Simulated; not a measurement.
# Se_O in Al2O3 (R-3c), charge −1, part 2 of 2

One charge state (−1) of a substitutional impurity in Al2O3 (R-3c), run in a cell of 80 host atoms with 1 O taken out and 1 Se put in.

Plane-wave PAW DFT, PBEsol; relaxation and single points of a defect supercell at fixed charge in a uniform background.

So far: Set-up; Relaxation, PBEsol.

**3. Single point on the relaxed structure**

Level of this step: plane-wave PAW DFT, PBEsol; single point of a charged defect supercell on the structure relaxed with PBEsol; PAW set soft_1.

The relaxed structure is kept and the sampling changed to a 2×2×2 shifted mesh. This run also reports how far each state near the gap is spread, and the spin density at the nuclei.

The sampling is now a 2×2×2 shifted mesh.

The input, qm1_M1.point/input.yaml:

```yaml
crystal:
  checkpoint: "../qm1_M1.relax.run"
  host: checkpoint
total_charge: -1
basis:
  ecutwfc: 420
  xc_grid: 2
hamiltonian:
  xc: pbesol
  pseudopotentials: { kind: paw, paw: { folder: soft_1 }, xc_functional: pbe }
kpoints:
  mp_grid: { grid: [2, 2, 2], shift: [0.5, 0.5, 0.5] }
magnetization:
  spin_polarized: true
  initial_magnetization: 1
  spin_locking: { lock_magnetization: hard }
scf:
  occupations: { method: fermi_dirac, width: 0.01 }
  max_iter: 60
output:
  forces: true
  eigenvalues: true
  charged_corrections:
    epsilon: [3.29, 3.29, 3.26]
    static_epsilon: [9.66, 9.66, 11.75]
    defect_position: [0.625, 0.277916, 0.472084]
  eigenstates: { localisation: true }
  populations: true
  efg: {}
  band_densities: [{ bands: [v1, v1] }, { bands: [c1, c1] }]
  write_density: true
  write_potential: true
  volumetric_format: npy
checkpoint:
  read: "../qm1_M1.relax.run"
  write: "../qm1_M1.point.run"
  compress: false
  write_wavefunctions: false
  write_every: 100000
```

Run with:

```sh
$ dft run input.yaml --threads 4 --pin off --max-ram 7536MiB --backend cpu --events-out ev --progress --plain --runs-dir out
```

Numbers of over 12 decimals in the logs are rounded to 6 here.

The log of the run:

```text
[...]
Warning: at least one further symmetry operation maps every atom of the structure, as the run holds it, onto an atom to within 2.26e-5 (fractional), and is not used: no operation is sought that the atoms, as the run holds them, miss by more than 2.00e-5, [...]
crystal.checkpoint: the structure is that of <dir>, a `relax` run, at its step 6: its result, under pbesol at a charge of -1 e; 80 atoms read, 0 with a starting moment; crystal.structure_sha256 for this input is
[...]
Crystal: 80 atoms, lattice volume = 684.717 Å³
Basis set: ecut = 420 eV, 13355 PW (Γ), exchange–correlation on 144×144×144 points (8 copies of the dense FFT grid, shifted against one another)
Bands: 278, of which v1, the nominal top of the filled ones, is band 198 counted from 1 (197 counted from 0)
Symmetry: 1 space group operations
[...]
k-points: 4 of 8 (time reversal used)
[...]
Starting moments: Σ|m| = 1 μB on 80 of 80 sites; this step starts from the density that it was given
[...]
SCF iter   7: F=-48673.196285 eV  HF=-48673.196285 eV  |F-HF|=1.27e-9  |Δ(HF+E_count)|=   2.28e-9  Δρ=3.08e-7 (↑2.78e-7 ↓3.08e-7)  dr2=1.58e-9  dr2_m=3.30e-11  M=1.000 μB ∫|m|=1.010 μB  ethr=1.00e-12  ⟨swp⟩=6.4  Hψ=9366  notcnv=0
SCF 1 converged in 7 iterations: F = -48673.196285 eV  dr2 = 1.58e-9
[...]
SCF converged after 7 iterations
Stability checked in part: among states of this total moment the steps that led to this state did not find it unstable. No probe was made; neither looks for a lower state of another moment (fixed_total_moment; see scf.lower_state_search)
Magnetization: 1.0000 μB (198.0000 up, 197.0000 down)
Absolute magnetization: 1.0098 μB (∫|ρ↑−ρ↓|, with the PAW one-centre terms)
[...]
Per-site moments (μB) at R_I (Å): [(0.00418316, 0.756577), (0.00198539, 0.731424), (0.00375031, 0.764922), [... 77 left out ...]
Free energy (F): -48673.196285 eV
[...]
Internal energy: -48673.196285 eV  (E = F + TS)
E sigma→0 (E₀):  -48673.196285 eV
Fermi energy:    14.641939 (↑ 15.300850, ↓ 11.831746) eV
[...]
--- Forces (eV/Å), atoms counted from 1 ---
  atom   1  Al    -0.00125415     0.00113995     0.00609169
  atom   2  Al    -0.01088054    -0.00001724    -0.01179537
  [... 13 atoms left out ...]
  atom  16  O      0.02174065     0.01638551     0.01183950
  [... 1 atom left out ...]
  atom  18  O     -0.01402471     0.01941242     0.01037433
  [... 22 atoms left out ...]
  atom  41  Al     0.00575360     0.00999375     0.01323335
  [... 3 atoms left out ...]
  atom  45  O      0.01601990    -0.00351689     0.00020201
  [... 3 atoms left out ...]
  atom  49  Se     0.00197058    -0.00712078    -0.00022794
  [... 3 atoms left out ...]
  atom  53  Al     0.00141873     0.00147230    -0.00020143
  atom  54  Al    -0.00290531    -0.00049179    -0.00132952
  [... 3 atoms left out ...]
  atom  58  O     -0.00902539     0.02148039    -0.01056624
  [... 21 atoms left out ...]
  atom  80  O     -0.02400008    -0.01057836    -0.01044943
  max |Σ_I F_I| component: 7.64e-7 eV/Å
--- PAW observables at the nuclei: V_zz in 10²¹ V/m², potentials from the cell's mean, atoms counted from 1 ---
  [... 2 lines on atoms farther from the defect left out ...]
  atom   2  Al V_zz =    -3.546439   η = 0.4314   by run symmetry: allowed
            electrostatic potential = -1232.484535 V   contact ρ = 10083.363645 e/Å³   contact ρ_s (e/Å³): all electrons +0.233431, valence +0.238967
  [... 26 lines on atoms farther from the defect left out ...]
  atom  16  O  V_zz =    +3.613545   η = 0.4950   by run symmetry: allowed
[...]
atom  18  O  V_zz =    -3.178173   η = 0.9578   by run symmetry: allowed
[...]
atom  41  Al V_zz =    -3.547078   η = 0.4317   by run symmetry: allowed
[...]
atom  45  O  V_zz =    -3.181286   η = 0.6982   by run symmetry: allowed
[...]
atom  49  Se V_zz =    -4.978098   η = 0.6198   by run symmetry: allowed
[...]
atom  53  Al V_zz =    -3.102301   η = 0.3265   by run symmetry: allowed
[...]
atom  54  Al V_zz =    -3.104061   η = 0.3267   by run symmetry: allowed
[...]
atom  58  O  V_zz =    -3.177592   η = 0.9582   by run symmetry: allowed
[...]
atom  80  O  V_zz =    +3.613150   η = 0.4950   by run symmetry: allowed
[...]
F Makov-Payne    = n/a  (the rows are of the electrons' constant alone; dft place-levels tells what screens the charge)
[...]
--- Band table (eV; the first three rows and the last of 8) ---
[...]
[... further k-points left out ...]
--- Löwdin populations: 80 sites ---
  site symbol       q [e]    m [muB]
     0     Al      1.7609     0.0190
     1     Al      1.8925     0.0153
  [... 13 atoms left out ...]
    15      O      6.7861     0.0071
  [... 1 atom left out ...]
    17      O      6.7859     0.0076
  [... 22 atoms left out ...]
    40     Al      1.8925     0.0153
  [... 3 atoms left out ...]
    44      O      6.7799     0.0089
  [... 3 atoms left out ...]
    48     Se     16.1837     0.0051
  [... 3 atoms left out ...]
    52     Al      1.8661     0.0221
    53     Al      1.8661     0.0221
  [... 3 atoms left out ...]
    57      O      6.7859     0.0076
  [... 21 atoms left out ...]
    79      O      6.7861     0.0071
  spilling = 0.007867 (of n_electrons = 395.000000)
--- Band densities, each state counted as filled ---
  window                                       electrons  max residual (eV)  cut levels
  bands: [v1, v1]                    1.000000 + 1.000000             3.9e-4           0
  bands: [c1, c1]                    1.000000 + 1.000000             4.8e-4           0
```

Elapsed: 2.7 min, on 4 threads of Arm Neoverse V1, shared host; peak memory 4.1 GiB.

Under PBEsol at a 2×2×2 shifted mesh the largest force component on this structure is 0.02 eV/Å.

From eigenstates.tsv, first k-point; energies on the run's zero. The participation number counts the atoms that a state is spread over, of 80; bands count from 0.

```csv
spin,band,energy (eV),occupation,participation,largest share on,share
down,191,7.607,1.00,29.4,O16,0.08
down,192,7.662,1.00,41.7,O10,0.04
down,193,7.710,1.00,40.6,O16,0.06
down,194,8.607,1.00,7.9,Se49,0.31
down,195,9.055,1.00,6.3,Se49,0.36
down,196,9.442,1.00,4.0,Se49,0.48
down,197,14.216,0.00,78.5,O38,0.02
down,198,15.644,0.00,76.9,O38,0.02
down,199,16.177,0.00,18.8,Se49,0.12
down,200,16.368,0.00,30.1,Se49,0.10
down,201,16.523,0.00,55.2,Se49,0.05
up,192,7.647,1.00,41.7,O10,0.04
up,193,7.695,1.00,40.6,O16,0.06
up,194,8.597,1.00,7.8,Se49,0.31
up,195,9.044,1.00,6.3,Se49,0.36
up,196,9.433,1.00,4.0,Se49,0.48
up,197,14.165,1.00,78.4,O38,0.02
up,198,15.592,0.00,76.8,O38,0.02
up,199,16.150,0.00,19.3,Se49,0.12
up,200,16.334,0.00,31.6,Se49,0.10
up,201,16.480,0.00,55.6,Se49,0.05
up,202,16.558,0.00,65.3,Se49,0.04
```

Valence electrons by atom (Löwdin), nearest atoms first, with the excess over far atoms of the same element, which can also hold differences between inequivalent host sites (the log counts sites from 0):

```csv
atom,distance from the centre (Å),electrons,excess
Se49,0.16,16.184,-
Al53,2.13,1.866,0.103
Al54,2.14,1.866,0.103
Al2,2.22,1.892,0.129
Al41,2.23,1.892,0.129
O16,2.59,6.786,0.004
O80,2.60,6.786,0.004
O18,2.72,6.786,0.004
```

The atoms' spheres hold 0.45 of the 1 μB, none over 0.01 μB.

Isotropic hyperfine couplings from the contact spin densities (Fermi contact term with core polarisation, no dipolar part), the largest:

```csv
atom,isotope,distance from the centre (Å),contact spin density (e/Å³),A (MHz)
Se49,77Se,0.16,0.997,126.5
Al62,27Al,3.19,0.642,110.9
Al11,27Al,3.19,0.642,110.9
Al44,27Al,3.40,0.619,106.9
Al73,27Al,3.41,0.619,106.9
Al63,27Al,3.59,0.549,94.8
Al64,27Al,3.59,0.549,94.7
Al1,27Al,3.92,0.517,89.3
Al42,27Al,3.93,0.517,89.2
Al22,27Al,5.39,0.487,84.1
```

Spin density in the ac plane at fractional y = 0.278, through the centre, with atoms of Al and O and Se within 0.45 Å of it.

Values in units of 1e-2 e/Å³, 13 rows by 16 columns, each cell a mean:
```
0.1 0.5 1.2 0.1 0.2 0.1 0.1 0.0 0.1 0.4 1.3 0.1 0.1 0.1 0.1 0.1
0.1 0.1 0.1 0.1 0.2 0.2 0.2 0.1 0.1 0.1 0.1 0.1 0.2 0.1 0.1 0.1
0.0 0.0 0.2 0.2 0.3 0.2 0.2 0.2 0.0 0.0 0.2 0.3 0.4 0.2 0.2 0.1
0.1 0.0 0.1 0.3 0.3 0.3 0.2 0.2 0.1 0.0 0.1 0.4 0.3 0.3 0.2 0.2
0.1 0.1 0.1 0.2 0.1 0.1 0.1 0.1 0.0 0.0 0.1 0.2 0.2 0.1 0.1 0.1
0.0 0.1 0.1 0.1 0.0 0.0 0.0 0.0 0.0 0.1 0.1 0.1 0.0 0.1 0.1 0.1
0.0 0.7 0.8 0.0 0.0 0.1 0.1 0.0 0.1 0.1 0.1 0.1 0.0 0.1 0.2 0.0
0.1 0.1 0.6 0.1 0.1 0.1 0.1 0.0 0.0 0.1 0.1 0.2 0.0 0.1 0.1 0.1
0.0 0.1 0.1 0.2 0.2 0.1 0.2 0.1 0.0 0.0 0.0 0.0 0.0 0.0 0.1 0.1
0.1 0.0 0.1 0.2 0.4 0.3 0.2 0.1 0.0 0.0 0.1 0.1 0.1 0.1 0.1 0.2
0.3 0.1 0.1 0.2 0.2 0.2 0.2 0.1 0.1 0.1 0.2 0.3 0.2 0.1 0.2 0.3
0.2 0.2 0.2 0.2 0.1 0.1 0.1 0.2 0.1 0.1 0.2 0.3 0.1 0.0 0.2 0.2
0.1 0.5 0.3 0.1 0.0 0.3 0.1 0.1 0.0 0.3 0.2 0.1 0.1 0.4 0.2 0.2
```
Columns run along a (10.3 Å), rows up along c (10.3 Å). Atoms in or near the plane, at fractional coordinates: Al at (0.32, 0.32), O at (0.13, 0.47), Al at (0.33, 0.82), O at (0.37, 0.53), O at (0.13, 0.97), Al at (0.86, 0.29), O at (0.87, 0.03), Se at (0.63, 0.46), Al at (0.82, 0.83), O at (0.89, 0.53), O at (0.63, 0.97).

Electrostatic potential energy in the ac plane at fractional y = 0.278, through the centre, with atoms of Al and O and Se within 0.45 Å of it. With pseudopotentials it is smooth inside the atoms' cores, unlike the true potential.

Ten even steps from '0' (-23 eV) to '9' (14 eV), each cell a mean:
```
87200278873258885000587752378
88720056557788888510365567888
99997675455689999986764555789
99999996578568999999985686579
88999998657647888999997566468
87789999865457886799999865568
87678999998778887778999998888
98656799999999998766899999999
98755689999999998765689999999
99876678889999988777789989999
97567788635899864457888634889
85002788710489854764789710378
87200278862379875898478962268
88720066556789986589557777788
99997675565689999755456545689
99999986588568999987677556568
88999998657557899999998756646
77789999865457888899999865545
77668999998778887778999997656
88766799999999987556899999988
98865679999999998655689999999
99876678999999999865688889999
98668778844788986567788425888
86002788830268882004888500488
```
Columns run along a (10.3 Å; values clipped at the 3rd and 97th percentile), rows up along c (10.3 Å). Atoms in or near the plane, at fractional coordinates: Al at (0.32, 0.32), O at (0.13, 0.47), Al at (0.33, 0.82), O at (0.37, 0.53), O at (0.13, 0.97), Al at (0.86, 0.29), O at (0.87, 0.03), Se at (0.63, 0.46), Al at (0.82, 0.83), O at (0.89, 0.53), O at (0.63, 0.97).

Valence density in the ac plane at fractional y = 0.278, through the centre, with atoms of Al and O and Se within 0.45 Å of it. It is the smooth field of the valence electrons, not physical close to the nuclei.

Ten steps, logarithmic in the rise over the least value, from '0' (0 e/Å³) to '9' (36 e/Å³), each cell a mean:
```
12466421123431013565311134321
01245431011221001355321012211
00012321000111000122211000110
10000110000000110000110000000
12100000000000122100000000001
12210000000000122210000000001
11221000000000012221000000000
00111000000000001111000000000
00000000000000000110000000000
01110001221000011111001121000
12331001343200122221101233210
13554211245321124663211245421
12466421124321114897311124421
01245431012221012588421112221
00012221000110001134322100110
00000010000000000011211100000
11100000000000111000000000001
12221000000000122100000000001
11221000000000012210000000000
00111100000000001110000000000
00001000000000000000000000000
01110001111000001110011221000
12321001233210013321012343200
13454210234421124553101345310
```
Columns run along a (10.3 Å), rows up along c (10.3 Å). Atoms in or near the plane, at fractional coordinates: Al at (0.32, 0.32), O at (0.13, 0.47), Al at (0.33, 0.82), O at (0.37, 0.53), O at (0.13, 0.97), Al at (0.86, 0.29), O at (0.87, 0.03), Se at (0.63, 0.46), Al at (0.82, 0.83), O at (0.89, 0.53), O at (0.63, 0.97).

From the caveats of place-levels on the PBEsol run of this state at a 2×2×2 shifted mesh, each cut to its opening words:

- charge −1 (1 μB): it parts from the run at its places by a charge that spreads by about 3.8 Å along one vector (1.4 Å or more is wide), by its potential at epsilon [3.29, 3.29, [...]
- charge −1 (1 μB): a band-filling correction moves a carrier to the host's band edge, which changes its energy by -1.147 eV
- charge −1 (1 μB): its displacements don't fall off away from the defect: farther atoms stand 0.016 Å off the host's places
- charge −1 (1 μB): its moments are held at its close (magnetization.spin_locking), by a field of 0.426 eV a Bohr magneton, and its energy and levels are of the state that this [...]

**4. What came out**

- charge: −1
- total moment: 1.00 μB, locked in the input
- energy gained in the first finished relaxation of this state as set up: 8.09 eV, from the randomly displaced start
- largest displacement from the ideal sites: 0.37 Å
- neighbours of Se49: Al 2.15, Al 2.15, Al 2.25, Al 2.25, O 2.73, O 2.73, O 2.75, O 2.75, O 2.76, O 2.76 Å
- move of Se49 off its site: 0.16 Å
- states at the filling edge: highest filled above lowest empty

At charge −1 the cell relaxes by 8.09 eV from its start (a figure that depends in part on that start) in its first finished relaxation; after the last one (PBEsol) atoms stand up to 0.37 Å from the ideal sites. place-levels (PBEsol) holds charge −1 at 1 μB, and puts (0/−1) at 6.06 eV (with band filling) above the valence top, with a gap of 6.04 eV. The energy fell by 8.093 eV from the randomly displaced start; against the sites as typed, Al41 ends farthest off, by 0.37 Å, once the mean shift is taken out. Against a neutral run at the same places, place-levels reads the difference in charge as wide (3.81 Å where it is widest against the cell, wide from 1.36 Å); the carrier so read can be that of either run. Under PBEsol at a 2×2×2 shifted mesh, the highest filled level lies above the lowest empty one, over k-points or spin channels, under a smearing of 0.01 eV. Under PBEsol at a 2×2×2 shifted mesh, the place-levels run that reads this state adds a band-filling term of -1.15 eV, which it does where it finds carriers beyond a band edge of the host. Under PBEsol the spin or a carrier reads as spread out; as far as it is, those hyperfine couplings shrink as the cell grows and aren't those of a centre alone. Keep in mind: PBEsol makes the gap too small and tends to spread out bound carriers.

[Logs are printed without paths, hosts, clocks, repeated set-up lines and the standing remarks that a program may print on its own settings, such as how far it seeks lower states.]

[Hosts, paths, dates, database ids (printed as entryN), source tags and the programs' standing remarks are cut or masked in the printed files.]

[A defect's name tells the site on which it was built; relaxed atoms can leave that site.]

[For some hosts the program warned that the k-mesh of the response run may be too coarse for force constants and the static dielectric constant; such warnings are not shown here.]
